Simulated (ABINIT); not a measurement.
Planning a run of ABINIT 10.8.3 on LiBr (P6_3mc). The input:

```
acell 3*1.0 Angstrom
rprim 
  4.139870978409 -0.000000000002 0.000000000000
  -2.069935489203 3.585233435693 0.000000000000
  0.000000000000 0.000000000000 6.693291490000
ntypat 2
znucl 3 35
natom 4
typat 1 1 2 2
xred 
  0.666666666667 0.333333333333 0.876875240000
  0.333333333333 0.666666666667 0.376875240000
  0.666666666667 0.333333333333 0.498122760000
  0.333333333333 0.666666666667 0.998122760000
pp_dirpath "pseudos"
pseudos "Li.upf, Br.upf"
ecut 33
ngkpt 3 3 2
nshiftk 1
shiftk 0 0 0
kptopt 1
chksymbreak 0
istwfk *1
occopt 1
irdwfk 1
optdriver 3
nband 85
ecuteps 4.5
inclvkb 2
awtr 1
symchi 1
ppmfrq 30 eV
indata_prefix "in"
outdata_prefix "out"
tmpdata_prefix "tmp"
```

```sh
OMP_NUM_THREADS=1 mpirun -n 4 abinit run.abi > log
```

Question: Estimate wall time and host memory on 4 MPI ranks of Arm Neoverse N1, shared host.

It took 20 s; on shared hardware allow 10 s to 41 s. Peak host memory was 0.83 GiB.

[Paths, hosts, dates, memory and timing lines, banners, echoed tables and standing remarks are left out of the program output.]

[Logs are printed without paths, hosts, clocks, repeated set-up lines and the standing remarks that a program may print on its own settings, such as how far it seeks lower states.]

[Runs of the session that timed out or met a known fault of the program may be left out.]

[Hosts, paths, dates, database ids (printed as entryN), source tags and the programs' standing remarks are cut or masked in the printed files.]

[G0W0 gaps are taken among the corrected bands and points alone; a level outside them can change the order at an edge.]

[Where the unnamed code stands beside ABINIT at settings called matched, ABINIT's density can come from a denser mesh and the files from another edition; pairs whose starting gaps differed by over 0.03 eV were left out, so agreement reads better than it is.]
